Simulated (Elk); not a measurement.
# RbCrBr3: moments or none, part 2 of 2

Aim: find out whether RbCrBr3 carries moments when they start parallel, and what they gain.

Elk 11.2.3 (patched build); PBE with U = 4.40 eV, J = 0.90 eV on Cr d; all-electron APW+lo, Dirac cores, scalar-relativistic bands.

So far. Step 2 (Order 1, typed as ferro +): After 22 cycles the largest moment stands at 3.42 μB.

## Step 3: Order 2, typed as no spin polarisation

This run holds no moments, which gives a state to set the others against.

File elk.in:

```
tasks
  0

xctype
  20

rgkmax
  7.0

nempty
  12

swidth
  0.005

epsengy
  1e-05

maxscl
  100

lmaxi
  2

mixtype
  3

mixsdb
  8

sppath
  './'

avec
  8.62668290687 0.00000000000 0.00000000000
  0.00000000000 8.62668290687 0.00000000000
  0.00000000000 0.00000000000 9.69516807280

atoms
  3
  'Rb.in'
  1
  0.5000000000 0.5000000000 0.5000000000   0.000000 0.000000 0.000000
  'Cr.in'
  1
  0.0000000000 0.0000000000 0.0000000000   0.000000 0.000000 0.000000
  'Br.in'
  3
  0.0000000000 0.0000000000 0.5000000000   0.000000 0.000000 0.000000
  0.0000000000 0.5000000000 0.0000000000   0.000000 0.000000 0.000000
  0.5000000000 0.0000000000 0.0000000000   0.000000 0.000000 0.000000

ngridk
  4 4 4

dft+u
  1 1
  2 2 0.161697 0.033074
```

Command:

```sh
$ OMP_NUM_THREADS=4 elk
```

Numbers of over 12 decimals in the logs are rounded to 6 here.

Log:

```text
Warning(gndstate): core states of species 3 leak from the muffin-tin :   0.1544023476E-03
Warning(gndstate): forces or DFT+U at lmaxo under 8 : 6
  [figures from our tests cut]: type lmaxo 8 and lmaxapw 10

--- INFO.OUT ---
┌─────────────────────────┐
│ Elk code version 11.2.3 │
└─────────────────────────┘

All units are atomic (Hartree, Bohr, etc.)

┌─────────────────────────────────────────────────┐
│ Ground-state run starting from atomic densities │
└─────────────────────────────────────────────────┘

Lattice vectors :
   8.626682907       0.000000000       0.000000000
   0.000000000       8.626682907       0.000000000
   0.000000000       0.000000000       9.695168073

Species : 1 (Rb)
 parameters loaded from : Rb.in
 name : rubidium
 nuclear charge    :   -37.00000000
 electronic charge :    37.00000000
 atomic mass :    155798.2686
 muffin-tin radius :    2.600000000
 number of radial points in muffin-tin :   1193
 inner part over the whole radius :   0.9947532429E-02
 number on inner part of muffin-tin    :    847
 approximate nuclear radius :   0.7999050501E-04
 number of mesh points to nuclear radius :    413
 atomic positions (lattice), magnetic fields (Cartesian) :
  1 :   0.00000000  0.00000000  0.00000000    0.00000000  0.00000000  0.00000000

Species : 2 (Cr)
 parameters loaded from : Cr.in
 name : chromium
 nuclear charge    :   -24.00000000
 electronic charge :    24.00000000
 atomic mass :    94783.09202
 muffin-tin radius :    2.131670727
 number of radial points in muffin-tin :    993
 inner part over the whole radius :   0.9896835194E-02
 number on inner part of muffin-tin    :    697
 approximate nuclear radius :   0.6987106690E-04
 number of mesh points to nuclear radius :    331
 atomic positions (lattice), magnetic fields (Cartesian) :
  1 :   0.50000000  0.50000000  0.50000000    0.00000000  0.00000000  0.00000000

Species : 3 (Br)
 parameters loaded from : Br.in
 name : bromine
 nuclear charge    :   -35.00000000
 electronic charge :    35.00000000
 atomic mass :    145656.0816
 muffin-tin radius :    2.131670727
 number of radial points in muffin-tin :    993
 inner part over the whole radius :   0.9964795902E-02
 number on inner part of muffin-tin    :    701
 approximate nuclear radius :   0.7858070945E-04
 number of mesh points to nuclear radius :    346
 atomic positions (lattice), magnetic fields (Cartesian) :
  1 :   0.50000000  0.50000000  0.00000000    0.00000000  0.00000000  0.00000000
  2 :   0.50000000  0.00000000  0.50000000    0.00000000  0.00000000  0.00000000
  3 :   0.00000000  0.50000000  0.50000000    0.00000000  0.00000000  0.00000000

Total number of atoms per unit cell :    5
Total muffin-tin volume :    235.9186057
 ratio of muffin-tin to unit cell volume :   0.3269784877

Spin treatment :
 spin-unpolarised

Number of Bravais lattice symmetries :   16
Number of crystal symmetries         :   16
Crystal has inversion symmetry
Real symmetric eigensolver will be used

k-point grid :      4     4     4
k-point offset :    0.000000000       0.000000000       0.000000000
k-point set is reduced with full crystal symmetry group
Total number of k-points :       18

Muffin-tin radius times maximum |G+k| :    7.000000000
 using average radius
Maximum |G+k| for APW functions       :    3.145591574
Maximum (1/2)|G+k|²                   :    4.947373176
Maximum |G| for potential and density :    12.00000000
Constant for pseudocharge density :    8
 order of it for each species :   15  15  15
 order of it for pair densities of each species (exact exchange by exxq0 0: 15) :   13   9   9
Radial integration step length :    1

G-vector grid sizes :     35    35    40
Number of G-vectors :    21049

Maximum angular momentum used for
 APW functions            :    8
 outer part of muffin-tin :    6
 inner part of muffin-tin :    2

Number of empty states         :     60
Total number of valence states :     98
Total number of core states    :     92

Third-order local-orbitals added for an l without core states : T
Total number of local-orbitals :     91

Exchange-correlation functional :     20     0     0
 Perdew-Burke-Ernzerhof, Phys. Rev. Lett. 77, 3865 (1996)
 gradient requirement :    1
 generalised gradient approximation (GGA)

DFT+U calculation
 fully localised limit (FLL)
 see Phys. Rev. B 52, R5467 (1995)
 species : 2 (Cr), l = 2, U =   0.16169700, J =   0.03307400

Smearing type :    3
 Fermi-Dirac
Smearing width :   0.5000000000E-02
Effective electronic temperature (K) :    1578.875124

Mixing type :    3
 Broyden mixing, J. Phys. A: Math. Gen. 17, L317 (1984)

Kohn-Sham potential initialised from atomic data

┌──────────────────────────────┐
│ Self-consistent loop started │
└──────────────────────────────┘

┌─────────────────┐
│ Loop number : 1 │
└─────────────────┘

Energies :
 Fermi                       :     0.189595
 sum of occupied eigenvalues :     -6909.5888076448
 electron kinetic            :      12144.195299342
 core electron kinetic       :      11299.900853464
 Coulomb                     :     -23571.473527561
 Coulomb potential           :     -18486.587380416
 nuclear-nuclear             :     -1483.1073146136
 electron-nuclear            :     -25718.277420074
 Hartree                     :      3629.9112071266
 Madelung                    :     -14328.179837352
 xc potential                :     -567.19672656993
 exchange                    :     -418.34244640185
 correlation                 :     -8.131344
 DFT+U                       :     0.81726020557331E-01
 electron entropic           :    -0.10432094752174E-01
 total energy                :     -11853.680725138

Density of states at Fermi energy :    127.9294894
 (states/Hartree/unit cell)

Estimated indirect band gap :   0.1454232860E-02
 from k-point 3 to k-point 13
Estimated direct band gap   :   0.6072799129E-02
 at k-point 16

Charges :
 core                        :    92.00000000
 valence                     :    74.00000000
 interstitial                :    10.28689092
 muffin-tins (core leakage)
  species : 1 (Rb)
   atom 1                    :    35.41393663     (  0.9330874994E-04)
  species : 2 (Cr)
   atom 1                    :    21.68953910     ( -0.2161600108E-06)
  species : 3 (Br)
   atom 1                    :    32.81670375     (  0.1532943773E-03)
   atom 2                    :    32.89646480     (  0.1545386291E-03)
   atom 3                    :    32.89646480     (  0.1545386291E-03)
 total in muffin-tins        :    155.7131091
 total calculated charge     :    165.9990081
 total charge                :    166.0000000
 error                       :   0.9919152388E-03

[... earlier loops left out ...]

┌──────────────────┐
│ Loop number : 24 │
└──────────────────┘

Energies :
 Fermi                       :     0.266953
 sum of occupied eigenvalues :     -6888.5955093510
 electron kinetic            :      12148.503499503
 core electron kinetic       :      11298.328694410
 Coulomb                     :     -23573.928705358
 Coulomb potential           :     -18481.532105338
 nuclear-nuclear             :     -1483.1073146136
 electron-nuclear            :     -25728.112786206
 Hartree                     :      3637.2913954614
 Madelung                    :     -14333.162652689
 xc potential                :     -555.56690351606
 exchange                    :     -418.79227918817
 correlation                 :     -8.128198
 DFT+U                       :     0.127446
 electron entropic           :    -0.82933705293635E-02
 total energy                :     -11852.226529997

Density of states at Fermi energy :    93.28464566
 (states/Hartree/unit cell)

Estimated indirect band gap :   0.1355960791E-01
 from k-point 16 to k-point 15
Estimated direct band gap   :   0.1635112183E-01
 at k-point 17

Charges :
 core                        :    92.00000000
 valence                     :    74.00000000
 interstitial                :    9.850372464
 muffin-tins (core leakage)
  species : 1 (Rb)
   atom 1                    :    35.45380550     (  0.9334863236E-04)
  species : 2 (Cr)
   atom 1                    :    22.26992821     ( -0.2161788775E-06)
  species : 3 (Br)
   atom 1                    :    32.76728373     (  0.1534856366E-03)
   atom 2                    :    32.82930504     (  0.1544023476E-03)
   atom 3                    :    32.82930504     (  0.1544023476E-03)
 total in muffin-tins        :    156.1496275
 total calculated charge     :    165.9990267
 total charge                :    166.0000000
 error                       :   0.9732761881E-03

┌──────────────────────────────┐
│ Self-consistent loop stopped │
└──────────────────────────────┘

Warning : core states of species 3 leak from the muffin-tin :   0.1544023476E-03

Warning : forces or DFT+U at lmaxo under 8 : 6

Wrote STATE.OUT
```

Run time: 66 s. Hardware: 4 threads of Arm Neoverse V1, shared host; peak memory 0.35 GiB.

Numbers from this step:

- density of states at the Fermi level: 3.428 states/eV/cell
- final state: non-magnetic (no spin polarisation)

It lies 2577 meV a seeded atom over the first start.

## Step 4: The states side by side

These are free energies at a smearing of 0.136 eV, so its entropy term is in the differences. They are divided by the number of seeded atoms, so that cells of unlike size compare.

Orders:

| start | final state | typed order kept | energy over the lowest (meV a seeded atom) | largest sphere moment (μB) | net moment (μB a primitive cell) | DOS at the Fermi level (states/eV a primitive cell) | mesh matched | CPU time (s) |
| --- | --- | --- | --- | --- | --- | --- | --- | --- |
| ferro + | ferromagnetic | yes | 0 | 3.418 | 4 | 0.4162 | yes | 663.8 |
| no spin polarisation | non-magnetic | - | 2577 | 0 | 0 | 3.428 | yes | 233.8 |

## Step 5: Spin–orbit coupling

Orbital moments arise only with spin–orbit coupling, and measured moments hold them.

The run goes on from the saved lowest state, with the moments along the z axis of the cell.

elk.in: that of step 3 with these lines changed.

```diff
@@ -1,3 +1,4 @@
 tasks
-  0
+  1
+  15
 
@@ -15,2 +16,5 @@
 
+reducebf
+  0.6
+
 epsengy
@@ -22,3 +26,3 @@
 lmaxi
-  2
+  3
 
@@ -29,2 +33,11 @@
   8
+
+spinpol
+  .true.
+
+spinorb
+  .true.
+
+cmagz
+  .true.
 
@@ -45,3 +58,3 @@
   1
-  0.0000000000 0.0000000000 0.0000000000   0.000000 0.000000 0.000000
+  0.0000000000 0.0000000000 0.0000000000   0.000000 0.000000 -0.000225
   'Br.in'
```

Command:

```sh
$ OMP_NUM_THREADS=4 elk
```

Log:

```text
Warning(gndstate): core states of species 3 leak from the muffin-tin :   0.1550128408E-03
Warning(gndstate): forces or DFT+U at lmaxo under 8 : 6
  [figures from our tests cut]: type lmaxo 8 and lmaxapw 10
Warning(chksvso): spin-orbit splittings by the second variation are low [figures from our tests cut]: local-orbitals by j (lorbdm 7 and 8, zora) mend levels alone

--- INFO.OUT ---
┌─────────────────────────┐
│ Elk code version 11.2.3 │
└─────────────────────────┘

All units are atomic (Hartree, Bohr, etc.)

┌──────────────────────────────────────────┐
│ Ground-state run resuming from STATE.OUT │
└──────────────────────────────────────────┘

Lattice vectors :
   8.626682907       0.000000000       0.000000000
   0.000000000       8.626682907       0.000000000
   0.000000000       0.000000000       9.695168073

Species : 1 (Rb)
 parameters loaded from : Rb.in
 name : rubidium
 nuclear charge    :   -37.00000000
 electronic charge :    37.00000000
 atomic mass :    155798.2686
 muffin-tin radius :    2.600000000
 number of radial points in muffin-tin :   1193
 inner part over the whole radius :   0.9947532429E-02
 number on inner part of muffin-tin    :    847
 approximate nuclear radius :   0.7999050501E-04
 number of mesh points to nuclear radius :    413
 atomic positions (lattice), magnetic fields (Cartesian) :
  1 :   0.00000000  0.00000000  0.00000000    0.00000000  0.00000000  0.00000000

Species : 2 (Cr)
 parameters loaded from : Cr.in
 name : chromium
 nuclear charge    :   -24.00000000
 electronic charge :    24.00000000
 atomic mass :    94783.09202
 muffin-tin radius :    2.131670727
 number of radial points in muffin-tin :    993
 inner part over the whole radius :   0.9896835194E-02
 number on inner part of muffin-tin    :    697
 approximate nuclear radius :   0.6987106690E-04
 number of mesh points to nuclear radius :    331
 atomic positions (lattice), magnetic fields (Cartesian) :
  1 :   0.50000000  0.50000000  0.50000000    0.00000000  0.00000000  0.00000000

Species : 3 (Br)
 parameters loaded from : Br.in
 name : bromine
 nuclear charge    :   -35.00000000
 electronic charge :    35.00000000
 atomic mass :    145656.0816
 muffin-tin radius :    2.131670727
 number of radial points in muffin-tin :    993
 inner part over the whole radius :   0.9964795902E-02
 number on inner part of muffin-tin    :    701
 approximate nuclear radius :   0.7858070945E-04
 number of mesh points to nuclear radius :    346
 atomic positions (lattice), magnetic fields (Cartesian) :
  1 :   0.50000000  0.50000000  0.00000000    0.00000000  0.00000000  0.00000000
  2 :   0.50000000  0.00000000  0.50000000    0.00000000  0.00000000  0.00000000
  3 :   0.00000000  0.50000000  0.50000000    0.00000000  0.00000000  0.00000000

Total number of atoms per unit cell :    5
Total muffin-tin volume :    235.9186057
 ratio of muffin-tin to unit cell volume :   0.3269784877

Spin treatment :
 spin-polarised
 spin-orbit coupling
 global magnetic field (Cartesian) :    0.000000000       0.000000000       0.000000000
 collinear magnetisation in z-direction

Number of Bravais lattice symmetries :   16
Number of crystal symmetries         :    8
Crystal has inversion symmetry
Real symmetric eigensolver will be used

k-point grid :      4     4     4
k-point offset :    0.000000000       0.000000000       0.000000000
k-point set is reduced with full crystal symmetry group
Total number of k-points :       18

Muffin-tin radius times maximum |G+k| :    7.000000000
 using average radius
Maximum |G+k| for APW functions       :    3.145591574
Maximum (1/2)|G+k|²                   :    4.947373176
Maximum |G| for potential and density :    12.00000000
Constant for pseudocharge density :    8
 order of it for each species :   15  15  15
 order of it for pair densities of each species (exact exchange by exxq0 0: 15) :   13   9   9
Radial integration step length :    1

G-vector grid sizes :     35    35    40
Number of G-vectors :    21049

Maximum angular momentum used for
 APW functions            :    8
 outer part of muffin-tin :    6
 inner part of muffin-tin :    3

Number of empty states         :     60
Total number of valence states :    196
Total number of core states    :     92

Third-order local-orbitals added for an l without core states : T
Total number of local-orbitals :     91

Exchange-correlation functional :     20     0     0
 Perdew-Burke-Ernzerhof, Phys. Rev. Lett. 77, 3865 (1996)
 gradient requirement :    1
 generalised gradient approximation (GGA)

DFT+U calculation
 fully localised limit (FLL)
 see Phys. Rev. B 52, R5467 (1995)
 species : 2 (Cr), l = 2, U =   0.16169700, J =   0.03307400

Smearing type :    3
 Fermi-Dirac
Smearing width :   0.5000000000E-02
Effective electronic temperature (K) :    1578.875124

Mixing type :    3
 Broyden mixing, J. Phys. A: Math. Gen. 17, L317 (1984)

Potential read in from STATE.OUT

┌──────────────────────────────┐
│ Self-consistent loop started │
└──────────────────────────────┘

[... earlier loops left out ...]

┌──────────────────┐
│ Loop number : 15 │
└──────────────────┘

Energies :
 Fermi                       :     0.287454
 sum of occupied eigenvalues :     -6887.4539397833
 electron kinetic            :      12148.991668461
 core electron kinetic       :      11298.288930003
 Coulomb                     :     -23574.394511588
 Coulomb potential           :     -18480.629496495
 nuclear-nuclear             :     -1483.1073146136
 electron-nuclear            :     -25729.977981020
 Hartree                     :      3638.6907840460
 Madelung                    :     -14334.079763340
 xc potential                :     -555.56987126340
 xc effective B-field        :    -0.246240
 external B-field            :      0.000000
 exchange                    :     -418.99270577611
 correlation                 :     -8.113202
 DFT+U                       :     0.185661
 electron entropic           :    -0.99755810551214E-03
 total energy                :     -11852.324088344
 (external B-field energy excluded from total)

Density of states at Fermi energy :    11.34856933
 (states/Hartree/unit cell)

Estimated indirect band gap :   0.1080412409E-01
 from k-point 2 to k-point 3
Estimated direct band gap   :   0.4252567132E-01
 at k-point 8

Charges :
 core                        :    92.00000000
 valence                     :    74.00000000
 interstitial                :    9.729795396
 muffin-tins (core leakage)
  species : 1 (Rb)
   atom 1                    :    35.45471013     (  0.9337753316E-04)
  species : 2 (Cr)
   atom 1                    :    22.31687628     ( -0.2161686528E-06)
  species : 3 (Br)
   atom 1                    :    32.77788542     (  0.1537324626E-03)
   atom 2                    :    32.86036639     (  0.1550128408E-03)
   atom 3                    :    32.86036639     (  0.1550128408E-03)
 total in muffin-tins        :    156.2702046
 total calculated charge     :    165.9993066
 total charge                :    166.0000000
 error                       :   0.6934302133E-03

Moments :
 interstitial                :   0.5126030981
 muffin-tins
  species : 1 (Rb)
   atom 1                    :   0.4010450449E-02
  species : 2 (Cr)
   atom 1                    :    3.417229651
  species : 3 (Br)
   atom 1                    :   0.1291315270E-01
   atom 2                    :   0.2587655506E-01
   atom 3                    :   0.2587655506E-01
 total in muffin-tins        :    3.485906364
 total moment                :    3.998509463

┌──────────────────────────────┐
│ Self-consistent loop stopped │
└──────────────────────────────┘

Warning : core states of species 3 leak from the muffin-tin :   0.1550128408E-03

Warning : forces or DFT+U at lmaxo under 8 : 6

Wrote STATE.OUT
```

The job ended after 3.8 min (4 threads; peak memory 0.56 GiB; 14 min of CPU time).

Spin moment in the muffin-tin sphere by atom:

| atom | spin moment in the muffin-tin sphere (μB) |
| --- | --- |
| Rb1 | 0.00 |
| Cr2 | 3.42 |
| Br3 | 0.01 |
| Br4 | 0.03 |
| Br5 | 0.03 |

Numbers from this step:

```yaml
density_of_states_at_the_fermi_level: 0.4171 states/eV/cell
moment_between_the_spheres: 0.5126 μB
magnetization: 3.999 μB
final_state: ferromagnetic
```

Orbital moment <L> in the sphere by atom:

| atom | x (μB) | y (μB) | z (μB) | size |
| --- | --- | --- | --- | --- |
| Rb1 | 0.0000 | 0.0000 | -0.0001 | 0.0001 |
| Cr2 | 0.0000 | 0.0000 | 0.0056 | 0.0056 |
| Br3 | 0.0000 | 0.0000 | 0.0006 | 0.0006 |
| Br4 | 0.0000 | 0.0000 | -0.0015 | 0.0015 |
| Br5 | 0.0000 | 0.0000 | -0.0015 | 0.0015 |

## Step 6: What came out

- lower run: with moments
- largest site moment: 3.42 μB
- run without spin seeds, over the lowest: 2577 meV a seeded atom
- with spin–orbit coupling: largest spin moment and its orbital moment: 3.42 and 0.00557 μB

In words: The crystal holds moments, up to 3.42 μB, and gains 2577 meV a seeded atom by them. Under a U a spinless open shell is left with part-filled orbitals, which the U penalises, so its energy is no clean measure of what the moments gain. The orbital moment is almost quenched. No antiferromagnetic order was tried, so the session says nothing on how the moments order. With a GGA and lmaxo under 10 this build's totals carry angular errors that reach some ten meV an atom in oxides, so smaller differences are in doubt.

[Logs and program files are shortened in this print: banners, set-up blocks, solver, clock and traceback lines can be left out without a mark of their own.]

[Logs are printed without paths, hosts, clocks, repeated set-up lines and the standing remarks that a program may print on its own settings, such as how far it seeks lower states.]

[Hosts, paths, dates, database ids (printed as entryN), source tags and the programs' standing remarks are cut or masked in the printed files.]

[Where a cell is said to come from a database of computed structures, the database is the Materials Project.]
